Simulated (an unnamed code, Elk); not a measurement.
## Optical response of a layer of CdCl2 (model structure)

Wanted: the polarisability per area and the absorbance of a CdCl2 (model structure) sheet. The structure is a model built here, which may or may not match a known phase. The cell is first relaxed with the unnamed code.

Program: Elk 11.2.3 (patched build). Level of theory: DFT, PBE, all-electron APW+lo, Dirac cores, scalar-relativistic bands, independent-particle optical response without local fields. Results are calculated unless marked as measured.

**1. Starting point**

The cell holds 3 atoms: 1 Cd and 2 Cl. Its edges and angles: a = 3.925 Å, b = 3.925 Å, c = 29.459 Å, α = 90.0°, β = 90.0°, γ = 90.0°. All Zn replaced by Cd in a single layer of ZnCl2. Vacuum lies along c. The height across the vacuum is the one that the program set for its solve, not the one typed.

**2. Relaxation**

Spectra hang on bond lengths, so the cell is first brought to its minimum.

This step: DFT, PBE, plane-wave PAW, default files, scalar-relativistic, relaxation (unnamed code).

input.yaml reads:

```yaml
crystal:
  lattice:
    - [3.92472393, 0.0, 0.0]
    - [0.0, 3.92472393, 0.0]
    - [0.0, 0.0, 18.6675]
  atoms:
    - { symbol: Cd, position: [0.0, 0.0, 0.5] }
    - { symbol: Cl, position: [0.5, 0.0, 0.57578716] }
    - { symbol: Cl, position: [0.0, 0.5, 0.42421284] }
  periodic: [true, true, false]
kpoints:
  mp_grid: { grid: [6, 6, 1] }
scf:
  occupations: { method: fermi_dirac, width: 0.05 }
hamiltonian:
  xc: pbe
output:
  forces: true
  stress: true
relax:
  f_tol: 0.02
  max_steps: 50
  cell: {}
```

Launch:

```console
> dft run input.yaml --threads 4 --pin off --max-ram 8192MiB --backend cpu --events-out ev --progress --plain --runs-dir out
```

Numbers of over 12 decimals in the logs are rounded to 6 here.

What it wrote:

```text
Warning: crystal.periodic: the lattice vector that does not repeat stood 0.000° off the slab's normal, 18.668 Å along it as the deck builds it. The run solves the slab on a vector along the normal, 29.459 Å long, with every atom where it was (on the deck's vector they left 15.84 Å outside them, and the widest stretch free of ions among them is 1.41 Å). A fractional position that the run reports is one of the run's ce [...]
crystal.periodic: the lattice vector that does not repeat stood 0.000° off the slab's normal, 18.668 Å along it as the deck builds it. The run solves the slab on a vector along the normal, 29.459 Å long, with every atom where it was (on the deck's vector they left 15.84 Å outside them, and the widest stretch free of ions among them is 1.41 Å). A fractional position that the run reports is one of the run's cell, which [...]
Engine: dft, aarch64-unknown-linux-gnu
Pseudopotentials: kind: paw
Pseudopotential: Cd, paw, valence charge 20, recommended cutoff 420 eV (normal), Cd.paw
Pseudopotential: Cl, paw, valence charge 7, recommended cutoff 420 eV (normal), Cl.paw
Functional definition: PBE
  parameter kappa = 0.804
  parameter beta = 0.066725
  exchange = pbe_x(kappa = kappa, mu = beta*pi^2/3)
  correlation = pbe_c(beta = beta)
Crystal: 3 atoms, lattice volume = 453.771 Å³
Basis set: ecut = 420 eV, 8963 PW (Γ), exchange–correlation on 54×54×400 points (8 copies of the dense FFT grid, shifted against one another)
Bands: 21, of which v1, the nominal top of the filled ones, is band 17 counted from 1 (16 counted from 0)
Symmetry: 8 space group operations
Space group: P-4m2 (ITA 115), of the structure as read, at distance tolerance 7.7e-5 Å
k-points: 10 of 36
Non-local potential: Cd, projectors of the file, l = 0: 3, l = 1: 2, l = 2: 2, l = 3: 1
Non-local potential: Cl, projectors of the file, l = 0: 2, l = 1: 2, l = 2: 2
PAW form: soft (Blöchl's): semilocal exchange-correlation on the pseudo side does not see the compensation charge
PAW one-centre angular grid: Cd, 590 points (default); XC on 64 Gauss nodes
PAW one-centre angular grid: Cl, 110 points (default); XC on 64 Gauss nodes
Initial density: superposition of atomic densities (neutral atoms: chi_scale 0, normalization atom), corrected by the library's trained network
Initial wavefunctions: pseudopotential atomic-orbital guess
Functional: x = pbe(κ = 0.804, μ = 0.219515), c = pbe(β = 0.066725)
SCF iter   1: F=—  HF=-10416.495396 eV  |F-HF|=—  |Δ(HF+E_count)|=         —  Δρ=3.71e-4  dr2=1.79e-3  ethr=1.77e-3  ⟨swp⟩=12.7  Hψ=1631  notcnv=0
preconditioner: auto → Resta (q_TF=auto, 1.771 Å⁻¹)  ε∞=1.5  [insulator: Δε(μ)=3.976 eV  Ē_g=12.382 eV  σ=0.050 eV  W_gap=1.00  n_scr=44 (ndim 8)  ℏωp=8.9 eV  f_vac=0.797  D(μ)=0.00/eV (n_scr^D=0)  ε∞_Penn≈1.5  vacuum switching on, ρ_ref=1.1e-2 e/Å³]
SCF iter   2: F=—  HF=-10416.497550 eV  |F-HF|=—  |Δ(HF+E_count)|=   2.15e-3  Δρ=2.53e-4  dr2=5.77e-4  ethr=5.26e-6  ⟨swp⟩=3.4  Hψ=621  notcnv=0
SCF iter   3: F=—  HF=-10416.497687 eV  |F-HF|=—  |Δ(HF+E_count)|=   1.37e-4  Δρ=9.49e-5  dr2=6.88e-5  ethr=1.70e-6  ⟨swp⟩=2.1  Hψ=315  notcnv=0
SCF iter   4: F=—  HF=-10416.498104 eV  |F-HF|=—  |Δ(HF+E_count)|=   4.17e-4  Δρ=4.27e-5  dr2=1.01e-5  ethr=2.02e-7  ⟨swp⟩=3.0  Hψ=444  notcnv=0
SCF iter   5: F=—  HF=-10416.498112 eV  |F-HF|=—  |Δ(HF+E_count)|=   8.48e-6  Δρ=1.23e-5  dr2=1.49e-6  ethr=2.98e-8  ⟨swp⟩=2.6  Hψ=410  notcnv=0
SCF iter   6: F=-10416.498112 eV  HF=-10416.498112 eV  |F-HF|=4.08e-8  |Δ(HF+E_count)|=   1.94e-7  Δρ=3.64e-6  dr2=5.91e-8  ethr=2.94e-10  ⟨swp⟩=5.1  Hψ=1143  notcnv=0
SCF 1 converged in 6 iterations: F = -10416.498112 eV  dr2 = 5.91e-8
  greatest PAW one-centre occupation: 1.000 electrons in one spin orbital (limit 2), on the Cd atom at site 0 (counted from 0), in its partial waves of l = 0
relax step   1: F+E_penalty+E_count = -10416.49811192 eV  Δ(F+E_penalty+E_count) = +0.000e0 eV  max|allowed force component| = 8.315e-1 eV/Å  Δτ_max = 0.0000 Å  P = +2.542 N/m  Ω = 453.771 Å³  fix = [c, alpha, beta]  reactions: c +0.000 N/m  (6 SCF iters, dr2 threshold 1.00e-7 eV, accepted)
Crystal: 3 atoms, lattice volume = 462.767 Å³
Basis set: ecut = 420 eV, 9099 PW (Γ), exchange–correlation on 54×54×400 points (8 copies of the dense FFT grid, shifted against one another)
Initial density: handed on by an earlier stage of this run
Initial wavefunctions: those handed on with the density
iter 1 solved again at ethr=5.88e-5 eV; its pass at ethr=3.10e-3 eV (dr2=2.00e-2 eV) is discarded
SCF iter   1: F=—  HF=-10416.616743 eV  |F-HF|=—  |Δ(HF+E_count)|=         —  Δρ=1.66e-3  dr2=2.04e-2  ethr=5.88e-5  ⟨swp⟩=2.0  Hψ=1464  notcnv=0
preconditioner: auto → Resta (q_TF=auto, 1.766 Å⁻¹)  ε∞=1.5  [insulator: Δε(μ)=3.718 eV  Ē_g=12.025 eV  σ=0.050 eV  W_gap=1.00  n_scr=44 (ndim 8)  ℏωp=8.8 eV  f_vac=0.793  D(μ)=0.00/eV (n_scr^D=0)  ε∞_Penn≈1.5  vacuum switching on, ρ_ref=1.0e-2 e/Å³]
SCF iter   2: F=—  HF=-10416.611358 eV  |F-HF|=—  |Δ(HF+E_count)|=   5.38e-3  Δρ=7.91e-4  dr2=1.44e-3  ethr=5.88e-5  ⟨swp⟩=2.3  Hψ=308  notcnv=0
SCF iter   3: F=—  HF=-10416.611179 eV  |F-HF|=—  |Δ(HF+E_count)|=   1.79e-4  Δρ=3.36e-4  dr2=2.69e-4  ethr=4.25e-6  ⟨swp⟩=2.7  Hψ=370  notcnv=0
SCF iter   4: F=—  HF=-10416.611287 eV  |F-HF|=—  |Δ(HF+E_count)|=   1.08e-4  Δρ=6.07e-5  dr2=1.07e-5  ethr=7.92e-7  ⟨swp⟩=2.2  Hψ=331  notcnv=0
SCF iter   5: F=—  HF=-10416.611291 eV  |F-HF|=—  |Δ(HF+E_count)|=   3.65e-6  Δρ=1.64e-5  dr2=7.54e-7  ethr=3.15e-8  ⟨swp⟩=3.2  Hψ=432  notcnv=0
SCF iter   6: F=-10416.611291 eV  HF=-10416.611291 eV  |F-HF|=2.00e-8  |Δ(HF+E_count)|=   4.36e-7  Δρ=3.91e-6  dr2=4.62e-8  ethr=8.82e-10  ⟨swp⟩=6.0  Hψ=877  notcnv=0
SCF 2 converged in 6 iterations: F = -10416.611291 eV  dr2 = 4.62e-8
relax step   2: F+E_penalty+E_count = -10416.61129107 eV  Δ(F+E_penalty+E_count) = -1.132e-1 eV  max|allowed force component| = 4.606e-2 eV/Å  Δτ_max = 0.1003 Å  P = +0.542 N/m  Ω = 462.767 Å³  energy of the carried Pulay correction = -2.534e-4 eV  fix = [c, alpha, beta]  reactions: c +0.000 N/m  (6 SCF iters, dr2 threshold 3.00e-7 eV, accepted)
Crystal: 3 atoms, lattice volume = 468.809 Å³
Basis set: ecut = 420 eV, 9179 PW (Γ), exchange–correlation on 54×54×400 points (8 copies of the dense FFT grid, shifted against one another)
iter 1 solved again at ethr=3.41e-7 eV; its pass at ethr=3.10e-3 eV (dr2=1.16e-4 eV) is discarded
SCF iter   1: F=—  HF=-10416.616449 eV  |F-HF|=—  |Δ(HF+E_count)|=         —  Δρ=1.57e-4  dr2=1.52e-4  ethr=3.41e-7  ⟨swp⟩=4.4  Hψ=1609  notcnv=0
preconditioner: auto → Resta (q_TF=auto, 1.762 Å⁻¹)  ε∞=1.5  [insulator: Δε(μ)=3.648 eV  Ē_g=12.025 eV  σ=0.050 eV  W_gap=1.00  n_scr=44 (ndim 8)  ℏωp=8.7 eV  f_vac=0.793  D(μ)=0.00/eV (n_scr^D=0)  ε∞_Penn≈1.5  vacuum switching on, ρ_ref=1.0e-2 e/Å³]
SCF iter   2: F=—  HF=-10416.616451 eV  |F-HF|=—  |Δ(HF+E_count)|=   2.07e-6  Δρ=7.74e-5  dr2=2.70e-5  ethr=3.41e-7  ⟨swp⟩=2.0  Hψ=263  notcnv=0
SCF iter   3: F=—  HF=-10416.616456 eV  |F-HF|=—  |Δ(HF+E_count)|=   5.72e-6  Δρ=2.79e-5  dr2=5.17e-6  ethr=7.93e-8  ⟨swp⟩=2.4  Hψ=333  notcnv=0
SCF iter   4: F=-10416.616457 eV  HF=-10416.616457 eV  |F-HF|=5.23e-8  |Δ(HF+E_count)|=   3.29e-7  Δρ=8.07e-6  dr2=2.32e-7  ethr=8.82e-10  ⟨swp⟩=4.9  Hψ=1111  notcnv=0
SCF 3 converged in 4 iterations: F = -10416.616457 eV  dr2 = 2.32e-7
relax step   3: F+E_penalty+E_count = -10416.61645669 eV  Δ(F+E_penalty+E_count) = -5.166e-3 eV  max|allowed force component| = 1.100e-2 eV/Å  Δτ_max = 0.0036 Å  P = +0.312 N/m  Ω = 468.809 Å³  energy of the carried Pulay correction = -4.208e-4 eV  fix = [c, alpha, beta]  reactions: c +0.000 N/m  (4 SCF iters, dr2 threshold 3.00e-7 eV, accepted)
[...]
relax step   4: F+E_penalty+E_count = -10416.62222031 eV  Δ(F+E_penalty+E_count) = -5.764e-3 eV  max|allowed force component| = 4.986e-2 eV/Å  Δτ_max = 0.0258 Å  P = -0.015 N/m  Ω = 483.610 Å³  energy of the carried Pulay correction = -8.218e-4 eV  fix = [c, alpha, beta]  reactions: c -0.000 N/m  (6 SCF iters, dr2 threshold 1.48e-7 eV, accepted)
[...]
relax step   5: F+E_penalty+E_count = -10416.62297504 eV  Δ(F+E_penalty+E_count) = -7.547e-4 eV  max|allowed force component| = 2.612e-2 eV/Å  Δτ_max = 0.0153 Å  P = -0.040 N/m  Ω = 488.448 Å³  energy of the carried Pulay correction = -9.502e-4 eV  fix = [c, alpha, beta]  reactions: c -0.000 N/m  (5 SCF iters, dr2 threshold 1.55e-7 eV, accepted)
[...]
relax step   6: F+E_penalty+E_count = -10416.62310358 eV  Δ(F+E_penalty+E_count) = -1.285e-4 eV  max|allowed force component| = 9.265e-4 eV/Å  Δτ_max = 0.0067 Å  P = +0.008 N/m  Ω = 489.140 Å³  energy of the carried Pulay correction = -9.685e-4 eV  fix = [c, alpha, beta]  reactions: c +0.000 N/m  (5 SCF iters, dr2 threshold 4.27e-8 eV, accepted)
Basis set: ecut = 420 eV, 9611 PW (Γ), exchange–correlation on 60×60×400 points (8 copies of the dense FFT grid, shifted against one another)
Initial wavefunctions: pseudopotential atomic-orbital guess (no wavefunctions were taken with the density)
iter 1 solved again at ethr=5.65e-6 eV; its pass at ethr=3.10e-3 eV (dr2=1.92e-3 eV) is discarded
SCF iter   1: F=—  HF=-10416.623819 eV  |F-HF|=—  |Δ(HF+E_count)|=         —  Δρ=5.21e-5  dr2=2.23e-6  ethr=5.65e-6  ⟨swp⟩=4.0  Hψ=2190  notcnv=0
eigensolver tolerance schedule: the retry pair's looser diagonalisation over-reported the residual by 861.44 of it (diagonalisation noise at an unbounded share of the residual, at the tolerance the schedule requests for it); recorded, not acted on — ethr = c·dr2/N_el stays at c = 1.0e-1
preconditioner: auto → Resta (q_TF=auto, 1.749 Å⁻¹)  ε∞=1.5  [insulator: Δε(μ)=3.645 eV  Ē_g=11.988 eV  σ=0.050 eV  W_gap=1.00  n_scr=44 (ndim 8)  ℏωp=8.6 eV  f_vac=0.797  D(μ)=0.00/eV (n_scr^D=0)  ε∞_Penn≈1.5  vacuum switching on, ρ_ref=1.0e-2 e/Å³]
SCF iter   2: F=—  HF=-10416.623923 eV  |F-HF|=—  |Δ(HF+E_count)|=   1.05e-4  Δρ=2.33e-5  dr2=5.36e-7  ethr=6.55e-9  ⟨swp⟩=3.6  Hψ=521  notcnv=0
SCF iter   3: F=—  HF=-10416.623948 eV  |F-HF|=—  |Δ(HF+E_count)|=   2.44e-5  Δρ=6.66e-6  dr2=6.84e-8  ethr=1.58e-9  ⟨swp⟩=2.1  Hψ=301  notcnv=0
SCF iter   4: F=—  HF=-10416.623951 eV  |F-HF|=—  |Δ(HF+E_count)|=   3.16e-6  Δρ=1.20e-6  dr2=3.77e-9  ethr=2.01e-10  ⟨swp⟩=2.8  Hψ=397  notcnv=0
SCF iter   5: F=—  HF=-10416.623951 eV  |F-HF|=—  |Δ(HF+E_count)|=   1.69e-7  Δρ=3.74e-7  dr2=2.04e-10  ethr=1.11e-11  ⟨swp⟩=3.3  Hψ=412  notcnv=0
SCF iter   6: F=-10416.623951 eV  HF=-10416.623951 eV  |F-HF|=1.05e-9  |Δ(HF+E_count)|=   3.94e-8  Δρ=6.35e-8  dr2=1.72e-11  ethr=1.00e-12  ⟨swp⟩=6.5  Hψ=1326  notcnv=0
SCF 7 converged in 6 iterations: F = -10416.623951 eV  dr2 = 1.72e-11
relax step   7: F+E_penalty+E_count = -10416.62395107 eV  Δ(F+E_penalty+E_count) = -8.475e-4 eV  max|allowed force component| = 8.622e-4 eV/Å  Δτ_max = 0.0000 Å  P = +0.004 N/m  Ω = 489.140 Å³  fix = [c, alpha, beta]  reactions: c +0.000 N/m  stress off target by 4.50e-3 N/m on what of the cell is left free  SCF on the basis re-selected at this cell (its energy is not comparable with the rows above)  (6 SCF iters)
basis re-selected at this cell: Δ(F+E_penalty+E_count) = -8.475e-4 eV, ΔP = -0.003 N/m vs the last step (what re-selecting the basis moved, of the pressure what is left beyond the Pulay correction that the steps carried, after the strain that the cell walked since its last selection, with what the two solves' SCF thresholds leave and, on support functions, any second-order correction that the steps lacked; it is no measure of the basis error at this ecutwfc). The dense FFT grid was sized anew with the basis: this SCF ran on 30×30×200 points, the steps before it on 27×27×200, so part of this shift can come from that change (see relax.cell in the input reference). [rest of the remark cut]
SCF converged after 6 iterations
Free energy (F): -10416.623951 eV
Harris-Foulkes:  -10416.623951 eV  (|F-HF|=1.05e-9)
Internal energy: -10416.623951 eV  (E = F + TS)
E sigma→0 (E₀):  -10416.623951 eV
Fermi energy:    -6.083453 eV
--- Per-component energies (eV) ---
  E_band       = -964.095569
  E_kinetic    = 824.953004
  E_local      = -43499.176820  (includes V_loc(G=0)·N_el)
  E_nonlocal   = 91.934935
  E_hartree    = 21308.705762
  E_xc         = -389.204714
  E_vxc        = -463.192692  (∫ρ·V_xc dr)
  E_paw        = -5403.217173  (= ΣΔE_a)
  E_vpaw       = -536.025757  (= ΣTr[D̂ρ^β])
  E_aug_tail   = 0.000195  (compensation charges beyond the density's cutoff)
  E_ewald      = 16649.380861
  E_smearing   = -0.000000  (= −TS)
  E_closure    = -0.000000  (closes the sum)
  Σ components = -10416.623951   (vs F -10416.623951, Δ=0.00e0)
--- Forces (eV/Å), atoms counted from 1 ---
  atom   1  Cd    -0.00000000    -0.00000000    -0.00000000
  atom   2  Cl     0.00000000     0.00000000     0.00086224
  atom   3  Cl     0.00000000     0.00000000    -0.00086224
  max |Σ_I F_I| component: 7.36e-17 eV/Å
--- 2D stress c σ (N/m, compression-positive) ---
        0.004497      -0.000000      -0.000000
       -0.000000       0.004497       0.000000
       -0.000000       0.000000       0.000000
  P = ½ c Tr σ = 0.0045 N/m
--- Relaxed structure (6 steps of the walk, 6 accepted, 1 SCFs on fresh bases) ---
  F+E_penalty+E_count = -10416.62395107 eV   max|allowed force component| = 8.622e-4 eV/Å   (the final SCF, on the basis selected at the relaxed cell)
  cell:  # Å, volume = 489.1405 Å³
    - [4.074812, 0, 0]
    - [0, 4.074812, 0.0]
    - [0, 0.0, 29.4590272372]
  atoms:
    - { symbol: Cd, position: [0, 0, 0.316838] }
    - { symbol: Cl, position: [0.5, 0, 0.366519] }
    - { symbol: Cl, position: [0, 0.5, 0.267157] }
```

Wall time 11 s (4 threads of Arm Neoverse V2, shared host); peak memory 0.66 GiB; 40 s of CPU time.

With the open boundary the program solves in a cell lengthened to 29.5 Å along the normal; volumes below are of that cell.

The steps of the relaxation:

```csv
step,energy less that of the first step (eV),largest force component (eV/Å),volume (Å³)
1,0.0000,0.8315,453.77
2,-0.1132,0.0461,462.77
3,-0.1183,0.0110,468.81
4,-0.1241,0.0499,483.61
5,-0.1249,0.0261,488.45
6,-0.1250,0.0009,489.14
7*,-0.1258,0.0009,489.14
```

Relaxation steps marked * repeat the geometry before them on a plane-wave basis chosen anew for their cell, so energy and pressure can jump there.

Forces are held to the 8 operations that the run works with; a distortion that breaks them can't arise in this run.

```
cell as run  before  after  change
      a (Å)   3.925  4.075  +3.8 %
      b (Å)   3.925  4.075  +3.8 %
```

The atoms that moved most (Å, along periodic axes as changes of fractional coordinates times the final cell, across vacuum about the mean position):

```csv
atom,dx,dy,dz,length
Cl3,0.000,0.000,-0.049,0.049
Cl2,0.000,0.000,0.049,0.049
```

Final coordinates:

```xyz
3
Lattice="4.0748 0.0000 0.0000 0.0000 4.0748 0.0000 0.0000 0.0000 29.4590" Properties=species:S:1:pos:R:3
Cd    0.0000    0.0000    9.3338
Cl    2.0374    0.0000   10.7973
Cl    0.0000    2.0374    7.8702
```

The relaxation ends with a largest force component of 8.6e-4 eV/Å.

(Part 1 of 2 ends here.)

[Machine, clock and banner lines and Python warnings are left out of the logs.]

[Logs are printed without paths, hosts, clocks, repeated set-up lines and the standing remarks that a program may print on its own settings, such as how far it seeks lower states.]

[Hosts, paths, dates, database ids (printed as entryN), source tags and the programs' standing remarks are cut or masked in the printed files.]
